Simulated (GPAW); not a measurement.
## A GW run on NaI (Fm-3m) in GPAW, with inputs changed

What do changed inputs do to GW on NaI (Fm-3m)?

Method: LDA and many-body steps on it, plane waves, in GPAW 26.7.0.

## Step 1: Set-up

It takes space group Fm-3m (No. 225, cubic). Conventional cell: a = 6.473 Å, b = 6.473 Å, c = 6.473 Å, α = 90.00°, β = 90.00°, γ = 90.00°. Nearest to Na lie 6 I at 3.24 Å. Nearest to I lie 6 Na at 3.24 Å. Farther neighbours and most contacts between anions are not listed.

Coordinates:

```
Na I
1.0
     0.00000    3.23640    3.23640
     3.23640    0.00000    3.23640
     3.23640    3.23640    0.00000
Na I
1 1
Direct
  0.00000 0.00000 0.00000
  0.50000 0.50000 0.50000
```

The cell and positions come from the Crystallography Open Database and are kept as given unless a step says otherwise. Spin-orbit coupling is left out unless a step names it.

## Step 2: Base

This step: GPAW 26.7.0; G0W0 on LDA, plane waves, PAW.

Now the one-shot GW correction: screening in the RPA, then the self-energy of the levels asked for.

run.py

```python
import json
import numpy as np
from gpaw.mpi import world
from gpaw.response.g0w0 import G0W0

gw = G0W0('full.gpw',
    filename='gw',
    kpts=[0],
    bands=(5, 9),
    ecut=100,
    nbands=153,
    integrate_gamma='WS',
    ppa=True)
gw.calculate()
res = {mode: {k: v for k, v in r.items() if k != 'sigma_eskwn'}
       for mode, r in gw.all_results.items()}

if world.rank == 0:
    with open('result.json', 'w') as f:
        json.dump(res, f, default=lambda x: x.tolist())
```

Run with:

```sh
mpirun -n 4 gpaw python run.py
```

Numbers of over 12 decimals in the logs are rounded to 6 here.

The log of the run:

```text
Using integrator: PointIntegrator
FrequencyGridDescriptor(from 0.000+0.000j to 0.000+27.211j eV, 2 points)
Nonperiodic BCs:  [False False False]
Using integrator: PointIntegrator
FrequencyGridDescriptor(from 0.000+0.000j to 0.000+27.211j eV, 2 points)
Nonperiodic BCs:  [False False False]
  ___  _ _ _
 |   || | | |
 | | || | | |
 |__ ||_____|
 |___|

BZ k-points: Symmetries present (total): 48

  [... matrices ...]
64 k-points: 4 x 4 x 4 Monkhorst-Pack grid + [1/8,1/8,1/8]
8 k-points in the irreducible part of the Brillouin zone
       k-points in crystal coordinates                weights
   0:     0.00000000    0.00000000    0.00000000          1/64
   1:     0.25000000    0.25000000    0.00000000          6/64
   2:     0.25000000    0.25000000    0.25000000          8/64
   3:     0.50000000    0.25000000   -0.25000000          6/64
   4:     0.50000000    0.25000000    0.25000000         12/64
   5:     0.50000000    0.50000000    0.00000000          3/64
   6:     0.50000000    0.50000000    0.25000000         24/64
   7:     0.50000000    0.50000000    0.50000000          4/64

Distributing spins, k-points and bands (1 x 1 x 4) over 4 processes
Number of blocks: 1

Quasi particle states:
k-points (IBZ indices): [0]
Band range: (5, 9)
  [... matrices ...]
Computational parameters:
Plane wave cut-off: 100 eV
Number of bands: 153
Coulomb cutoff: None
Broadening: 0.1 eV

fxc modes: GW
Kernel: RPA
Using Godby-Needs plasmon-pole approximation:
  Fitting energy: i*E0, E0 = 1.000 Hartree
Summing all q:

Calculating screened Coulomb potential
No Coulomb truncation
FrequencyGridDescriptor(from 0.000+0.000j to 0.000+27.211j eV, 2 points)
Removing empty qpoint cache files...

Calculating chi0 body with:
    Ground state adapter containing:
    Number of spins: 1
    Number of kpoints: 64
    Number of irreducible kpoints: 8
    Number of completely occupied states: 7
    Number of partially occupied states: 7
    Occupied states memory: 1.4765625 M / cpu

    Linear response parametrization:
    q_c: [0.0, 0.0, 0.0]
    Number of frequency points: 2
    Planewave cutoff: 100.0
    Number of bands: 153
    Number of planewaves: 169
    Broadening (eta): 1e-06
    comm.size: 4
    kncomm.size: 4
    blockcomm.size: 1

    Memory estimate of potentially large arrays:
        chi0_wGG: 0.871613 M / cpu
Integrating chi0 body.

Symmetries of q_c:
    Direct symmetries (Uq -> q): 48
    Indirect symmetries (TUq -> q): 0
In total 48 allowed symmetries.

  [... matrices ...]
8 groups of equivalent kpoints. 87.5% reduction.

Integral kind: response function
Integrating chi0 head and wings.

Symmetries of q_c:
    Direct symmetries (Uq -> q): 48
    Indirect symmetries (TUq -> q): 0
In total 48 allowed symmetries.

  [... matrices ...]
8 groups of equivalent kpoints. 87.5% reduction.

Integral kind: response function wings

Calculating chi0 body with:
    Ground state adapter containing:
    Number of spins: 1
    Number of kpoints: 64
    Number of irreducible kpoints: 8
    Number of completely occupied states: 7
    Number of partially occupied states: 7
    Occupied states memory: 1.4765625 M / cpu

    Linear response parametrization:
[... the further q-points ...]

Results:
f:      Occupation numbers
eps:     KS-eigenvalues [eV]
vxc:     KS vxc [eV]
exx:     Exact exchange [eV]
sigma:   Self-energies [eV]
dsigma:  Self-energy derivatives
Z:       Renormalization factors
qp:      QP-energies [eV]

k-point 0 (0): (0.000, 0.000, 0.000)                GW
band       f     eps     vxc     exx   sigma  dsigma       Z      qp
                                                                   GW
   5   1.000   0.450 -14.843 -17.553   1.392  -0.236   0.809  -0.616
   6   1.000   0.450 -14.843 -17.553   1.392  -0.236   0.809  -0.616
   7   0.000   3.795  -9.635  -5.434  -3.001  -0.187   0.842   4.805
   8   0.000   8.289  -8.164  -3.700  -3.419  -0.202   0.832   9.159
```

Run time: 24 s. Hardware: 4 MPI ranks of Arm Neoverse V2, shared host; peak memory 1.1 GiB.

This step gave:

- G0W0 gap on the points computed: 5.421 eV
- least direct G0W0 gap on the computed points: 5.421 eV
- Z at the valence top: 0.8088
- Z at the conduction bottom: 0.8421
- starting gap on the mesh: 3.345 eV
- k of the valence top: 0, 0, 0
- k of the conduction bottom: 0, 0, 0

The gap on the mesh goes from 3.34 eV to 5.42 eV, a correction of +2.08 eV.

## Step 3: Treatment of q = 0

Edit run.py of step 2 so:

```diff
@@ -11,3 +11,3 @@
     nbands=153,
-    integrate_gamma='WS',
+    integrate_gamma='reciprocal',
     ppa=True)
```

Run with:

```sh
mpirun -n 4 gpaw python run.py
```

The log of the run:

```text
Using integrator: PointIntegrator
FrequencyGridDescriptor(from 0.000+0.000j to 0.000+27.211j eV, 2 points)
Nonperiodic BCs:  [False False False]
Using integrator: PointIntegrator
FrequencyGridDescriptor(from 0.000+0.000j to 0.000+27.211j eV, 2 points)
Nonperiodic BCs:  [False False False]
  ___  _ _ _
 |   || | | |
 | | || | | |
 |__ ||_____|
 |___|

BZ k-points: Symmetries present (total): 48

  [... matrices ...]
64 k-points: 4 x 4 x 4 Monkhorst-Pack grid + [1/8,1/8,1/8]
8 k-points in the irreducible part of the Brillouin zone
       k-points in crystal coordinates                weights
   0:     0.00000000    0.00000000    0.00000000          1/64
   1:     0.25000000    0.25000000    0.00000000          6/64
   2:     0.25000000    0.25000000    0.25000000          8/64
[...]
6:     0.50000000    0.50000000    0.25000000         24/64
   7:     0.50000000    0.50000000    0.50000000          4/64

Distributing spins, k-points and bands (1 x 1 x 4) over 4 processes
Number of blocks: 1

Quasi particle states:
k-points (IBZ indices): [0]
Band range: (5, 9)
  [... matrices ...]
Computational parameters:
Plane wave cut-off: 100 eV
Number of bands: 153
Coulomb cutoff: None
Broadening: 0.1 eV

fxc modes: GW
Kernel: RPA
Using Godby-Needs plasmon-pole approximation:
  Fitting energy: i*E0, E0 = 1.000 Hartree
Summing all q:

Calculating screened Coulomb potential
No Coulomb truncation
FrequencyGridDescriptor(from 0.000+0.000j to 0.000+27.211j eV, 2 points)
Removing empty qpoint cache files...

Calculating chi0 body with:
    Ground state adapter containing:
    Number of spins: 1
    Number of kpoints: 64
    Number of irreducible kpoints: 8
    Number of completely occupied states: 7
    Number of partially occupied states: 7
    Occupied states memory: 1.4765625 M / cpu

    Linear response parametrization:
    q_c: [0.0, 0.0, 0.0]
    Number of frequency points: 2
    Planewave cutoff: 100.0
    Number of bands: 153
    Number of planewaves: 169
    Broadening (eta): 1e-06
    comm.size: 4
    kncomm.size: 4
    blockcomm.size: 1

    Memory estimate of potentially large arrays:
        chi0_wGG: 0.871613 M / cpu
Integrating chi0 body.

Symmetries of q_c:
    Direct symmetries (Uq -> q): 48
    Indirect symmetries (TUq -> q): 0
In total 48 allowed symmetries.

  [... matrices ...]
8 groups of equivalent kpoints. 87.5% reduction.

Integral kind: response function
Integrating chi0 head and wings.

Symmetries of q_c:
    Direct symmetries (Uq -> q): 48
    Indirect symmetries (TUq -> q): 0
In total 48 allowed symmetries.

  [... matrices ...]
8 groups of equivalent kpoints. 87.5% reduction.

Integral kind: response function wings

Calculating chi0 body with:
    Ground state adapter containing:
    Number of spins: 1
    Number of kpoints: 64
    Number of irreducible kpoints: 8
    Number of completely occupied states: 7
    Number of partially occupied states: 7
    Occupied states memory: 1.4765625 M / cpu

    Linear response parametrization:
[... the further q-points ...]

Results:
f:      Occupation numbers
eps:     KS-eigenvalues [eV]
vxc:     KS vxc [eV]
exx:     Exact exchange [eV]
sigma:   Self-energies [eV]
dsigma:  Self-energy derivatives
Z:       Renormalization factors
qp:      QP-energies [eV]

k-point 0 (0): (0.000, 0.000, 0.000)                GW
band       f     eps     vxc     exx   sigma  dsigma       Z      qp
                                                                   GW
   5   1.000   0.450 -14.843 -17.553   1.238  -0.225   0.816  -0.751
   6   1.000   0.450 -14.843 -17.553   1.238  -0.225   0.816  -0.751
   7   0.000   3.795  -9.635  -5.434  -2.864  -0.177   0.850   4.930
   8   0.000   8.289  -8.164  -3.700  -3.241  -0.191   0.840   9.316
```

It took 24 s on 4 MPI ranks; peak memory 1.1 GiB; 96 s of CPU time.

This step gave:

```
G0W0 gap on the points computed              : 5.681 eV
least direct G0W0 gap on the computed points : 5.681 eV
Z at the valence top                         : 0.8161
Z at the conduction bottom                   : 0.8495
starting gap on the mesh                     : 3.345 eV
k of the valence top                         : 0, 0, 0
k of the conduction bottom                   : 0, 0, 0
```

Against G0W0 in GPAW (4×4×4 mesh, 153 bands, screening to 100 eV, Godby-Needs plasmon pole), the gap moves by +0.260 eV.

## Step 4: Low response cutoff

Edit run.py of step 3 so:

```diff
@@ -9,5 +9,5 @@
     bands=(5, 9),
-    ecut=100,
+    ecut=20,
     nbands=153,
-    integrate_gamma='reciprocal',
+    integrate_gamma='WS',
     ppa=True)
```

Run with:

```sh
mpirun -n 4 gpaw python run.py
```

The log of the run:

```text
Using integrator: PointIntegrator
FrequencyGridDescriptor(from 0.000+0.000j to 0.000+27.211j eV, 2 points)
Nonperiodic BCs:  [False False False]
Using integrator: PointIntegrator
FrequencyGridDescriptor(from 0.000+0.000j to 0.000+27.211j eV, 2 points)
Nonperiodic BCs:  [False False False]
  ___  _ _ _
 |   || | | |
 | | || | | |
 |__ ||_____|
 |___|

BZ k-points: Symmetries present (total): 48

  [... matrices ...]
64 k-points: 4 x 4 x 4 Monkhorst-Pack grid + [1/8,1/8,1/8]
8 k-points in the irreducible part of the Brillouin zone
       k-points in crystal coordinates                weights
   0:     0.00000000    0.00000000    0.00000000          1/64
   1:     0.25000000    0.25000000    0.00000000          6/64
   2:     0.25000000    0.25000000    0.25000000          8/64
[...]
6:     0.50000000    0.50000000    0.25000000         24/64
   7:     0.50000000    0.50000000    0.50000000          4/64

Distributing spins, k-points and bands (1 x 1 x 4) over 4 processes
Number of blocks: 1

Quasi particle states:
k-points (IBZ indices): [0]
Band range: (5, 9)
  [... matrices ...]
Computational parameters:
Plane wave cut-off: 20 eV
Number of bands: 153
Coulomb cutoff: None
Broadening: 0.1 eV

fxc modes: GW
Kernel: RPA
Using Godby-Needs plasmon-pole approximation:
  Fitting energy: i*E0, E0 = 1.000 Hartree
Summing all q:

Calculating screened Coulomb potential
No Coulomb truncation
FrequencyGridDescriptor(from 0.000+0.000j to 0.000+27.211j eV, 2 points)
Removing empty qpoint cache files...

Calculating chi0 body with:
    Ground state adapter containing:
    Number of spins: 1
    Number of kpoints: 64
    Number of irreducible kpoints: 8
    Number of completely occupied states: 7
    Number of partially occupied states: 7
    Occupied states memory: 1.4765625 M / cpu

    Linear response parametrization:
    q_c: [0.0, 0.0, 0.0]
    Number of frequency points: 2
    Planewave cutoff: 20.0
    Number of bands: 153
    Number of planewaves: 15
    Broadening (eta): 1e-06
    comm.size: 4
    kncomm.size: 4
    blockcomm.size: 1

    Memory estimate of potentially large arrays:
        chi0_wGG: 0.00686646 M / cpu
Integrating chi0 body.

Symmetries of q_c:
    Direct symmetries (Uq -> q): 48
    Indirect symmetries (TUq -> q): 0
In total 48 allowed symmetries.

  [... matrices ...]
8 groups of equivalent kpoints. 87.5% reduction.

Integral kind: response function
Integrating chi0 head and wings.

Symmetries of q_c:
    Direct symmetries (Uq -> q): 48
    Indirect symmetries (TUq -> q): 0
In total 48 allowed symmetries.

  [... matrices ...]
8 groups of equivalent kpoints. 87.5% reduction.

Integral kind: response function wings

Calculating chi0 body with:
    Ground state adapter containing:
    Number of spins: 1
    Number of kpoints: 64
    Number of irreducible kpoints: 8
    Number of completely occupied states: 7
    Number of partially occupied states: 7
    Occupied states memory: 1.4765625 M / cpu

    Linear response parametrization:
[... the further q-points ...]

Results:
f:      Occupation numbers
eps:     KS-eigenvalues [eV]
vxc:     KS vxc [eV]
exx:     Exact exchange [eV]
sigma:   Self-energies [eV]
dsigma:  Self-energy derivatives
Z:       Renormalization factors
qp:      QP-energies [eV]

k-point 0 (0): (0.000, 0.000, 0.000)                GW
band       f     eps     vxc     exx   sigma  dsigma       Z      qp
                                                                   GW
   5   1.000   0.450 -14.843 -17.553   2.004  -0.211   0.825  -0.132
   6   1.000   0.450 -14.843 -17.553   2.004  -0.211   0.825  -0.132
   7   0.000   3.795  -9.635  -5.434  -2.951  -0.184   0.844   4.850
   8   0.000   8.289  -8.164  -3.700  -3.214  -0.198   0.835   9.333
```

Wall time 18 s (4 MPI ranks); peak memory 1.1 GiB; 71 s of CPU time.

This step gave:

| Item | Value |
| --- | --- |
| G0W0 gap on the points computed | 4.982 eV |
| least direct G0W0 gap on the computed points | 4.982 eV |
| Z at the valence top | 0.8254 |
| Z at the conduction bottom | 0.8444 |
| starting gap on the mesh | 3.345 eV |
| k of the valence top | 0, 0, 0 |
| k of the conduction bottom | 0, 0, 0 |

## Step 5: Wider window of levels

Edit run.py of step 4 so:

```diff
@@ -8,4 +8,4 @@
     kpts=[0],
-    bands=(5, 9),
-    ecut=20,
+    bands=(1, 11),
+    ecut=100,
     nbands=153,
```

Run with:

```sh
mpirun -n 4 gpaw python run.py
```

The log of the run:

```text
Using integrator: PointIntegrator
FrequencyGridDescriptor(from 0.000+0.000j to 0.000+27.211j eV, 2 points)
Nonperiodic BCs:  [False False False]
Using integrator: PointIntegrator
FrequencyGridDescriptor(from 0.000+0.000j to 0.000+27.211j eV, 2 points)
Nonperiodic BCs:  [False False False]
  ___  _ _ _
 |   || | | |
 | | || | | |
 |__ ||_____|
 |___|

BZ k-points: Symmetries present (total): 48

  [... matrices ...]
64 k-points: 4 x 4 x 4 Monkhorst-Pack grid + [1/8,1/8,1/8]
8 k-points in the irreducible part of the Brillouin zone
[...]
sigma:   Self-energies [eV]
dsigma:  Self-energy derivatives
Z:       Renormalization factors
qp:      QP-energies [eV]

k-point 0 (0): (0.000, 0.000, 0.000)                GW
band       f     eps     vxc     exx   sigma  dsigma       Z      qp
                                                                   GW
   1   1.000 -21.962 -32.122 -45.089   5.360  -0.265   0.791 -27.977
   2   1.000 -21.962 -32.122 -45.089   5.360  -0.265   0.791 -27.977
   3   1.000 -10.653 -16.967 -23.630   6.050  -0.745   0.573 -11.005
[...]
9   0.000   8.289  -8.164  -3.700  -3.419  -0.202   0.832   9.159
  10   0.000   8.289  -8.164  -3.700  -3.419  -0.202   0.832   9.159
```

Run time: 38 s. Hardware: 4 MPI ranks; peak memory 1.1 GiB; 2.5 min of CPU time.

This step gave:

```
G0W0 gap on the points computed              : 5.421 eV
least direct G0W0 gap on the computed points : 5.421 eV
starting gap on the mesh                     : 3.345 eV
k of the valence top                         : 0, 0, 0
k of the conduction bottom                   : 0, 0, 0
```

Against G0W0 in GPAW (4×4×4 mesh, 153 bands, screening to 100 eV, Godby-Needs plasmon pole), the gap moves by −0.0001 eV.

## Step 6: Fewer bands

Edit run.py of step 5 so:

```diff
@@ -8,5 +8,5 @@
     kpts=[0],
-    bands=(1, 11),
+    bands=(5, 9),
     ecut=100,
-    nbands=153,
+    nbands=27,
     integrate_gamma='WS',
```

Run with:

```sh
mpirun -n 4 gpaw python run.py
```

The log of the run:

```text
Using integrator: PointIntegrator
FrequencyGridDescriptor(from 0.000+0.000j to 0.000+27.211j eV, 2 points)
Nonperiodic BCs:  [False False False]
Using integrator: PointIntegrator
FrequencyGridDescriptor(from 0.000+0.000j to 0.000+27.211j eV, 2 points)
Nonperiodic BCs:  [False False False]
  ___  _ _ _
 |   || | | |
 | | || | | |
 |__ ||_____|
 |___|

BZ k-points: Symmetries present (total): 48

  [... matrices ...]
64 k-points: 4 x 4 x 4 Monkhorst-Pack grid + [1/8,1/8,1/8]
8 k-points in the irreducible part of the Brillouin zone
       k-points in crystal coordinates                weights
   0:     0.00000000    0.00000000    0.00000000          1/64
   1:     0.25000000    0.25000000    0.00000000          6/64
   2:     0.25000000    0.25000000    0.25000000          8/64
[...]
6:     0.50000000    0.50000000    0.25000000         24/64
   7:     0.50000000    0.50000000    0.50000000          4/64

Distributing spins, k-points and bands (1 x 1 x 4) over 4 processes
Number of blocks: 1

Quasi particle states:
k-points (IBZ indices): [0]
Band range: (5, 9)
  [... matrices ...]
Computational parameters:
Plane wave cut-off: 100 eV
Number of bands: 27
Coulomb cutoff: None
Broadening: 0.1 eV

fxc modes: GW
Kernel: RPA
Using Godby-Needs plasmon-pole approximation:
  Fitting energy: i*E0, E0 = 1.000 Hartree
Summing all q:

Calculating screened Coulomb potential
No Coulomb truncation
FrequencyGridDescriptor(from 0.000+0.000j to 0.000+27.211j eV, 2 points)
Removing empty qpoint cache files...

Calculating chi0 body with:
    Ground state adapter containing:
    Number of spins: 1
    Number of kpoints: 64
    Number of irreducible kpoints: 8
    Number of completely occupied states: 7
    Number of partially occupied states: 7
    Occupied states memory: 1.4765625 M / cpu

    Linear response parametrization:
    q_c: [0.0, 0.0, 0.0]
    Number of frequency points: 2
    Planewave cutoff: 100.0
    Number of bands: 27
    Number of planewaves: 169
    Broadening (eta): 1e-06
    comm.size: 4
    kncomm.size: 4
    blockcomm.size: 1

    Memory estimate of potentially large arrays:
        chi0_wGG: 0.871613 M / cpu
Integrating chi0 body.

Symmetries of q_c:
    Direct symmetries (Uq -> q): 48
    Indirect symmetries (TUq -> q): 0
In total 48 allowed symmetries.

  [... matrices ...]
8 groups of equivalent kpoints. 87.5% reduction.

Integral kind: response function
Integrating chi0 head and wings.

Symmetries of q_c:
    Direct symmetries (Uq -> q): 48
    Indirect symmetries (TUq -> q): 0
In total 48 allowed symmetries.

  [... matrices ...]
8 groups of equivalent kpoints. 87.5% reduction.

Integral kind: response function wings

Calculating chi0 body with:
    Ground state adapter containing:
    Number of spins: 1
    Number of kpoints: 64
    Number of irreducible kpoints: 8
    Number of completely occupied states: 7
    Number of partially occupied states: 7
    Occupied states memory: 1.4765625 M / cpu

    Linear response parametrization:
[... the further q-points ...]

Results:
f:      Occupation numbers
eps:     KS-eigenvalues [eV]
vxc:     KS vxc [eV]
exx:     Exact exchange [eV]
sigma:   Self-energies [eV]
dsigma:  Self-energy derivatives
Z:       Renormalization factors
qp:      QP-energies [eV]

k-point 0 (0): (0.000, 0.000, 0.000)                GW
band       f     eps     vxc     exx   sigma  dsigma       Z      qp
                                                                   GW
   5   1.000   0.450 -14.843 -17.553   2.136  -0.230   0.813  -0.016
   6   1.000   0.450 -14.843 -17.553   2.136  -0.230   0.813  -0.017
   7   0.000   3.795  -9.635  -5.434  -2.550  -0.183   0.845   5.189
   8   0.000   8.289  -8.164  -3.700  -2.772  -0.198   0.835   9.702
```

Wall time 7.6 s (4 MPI ranks); peak memory 0.93 GiB.

Numbers from this step:

| Item | Value |
| --- | --- |
| G0W0 gap on the points computed | 5.206 eV |
| least direct G0W0 gap on the computed points | 5.206 eV |
| Z at the valence top | 0.8133 |
| Z at the conduction bottom | 0.8450 |
| starting gap on the mesh | 3.345 eV |
| k of the valence top | 0, 0, 0 |
| k of the conduction bottom | 0, 0, 0 |

(Part 1 of 2 ends here.)

[Paths, hosts, dates, memory and timing lines, banners, echoed tables and standing remarks are left out of the program output.]

[Logs are printed without paths, hosts, clocks, repeated set-up lines and the standing remarks that a program may print on its own settings, such as how far it seeks lower states.]

[Runs of the session that timed out or met a known fault of the program may be left out.]

[Hosts, paths, dates, database ids (printed as entryN), source tags and the programs' standing remarks are cut or masked in the printed files.]
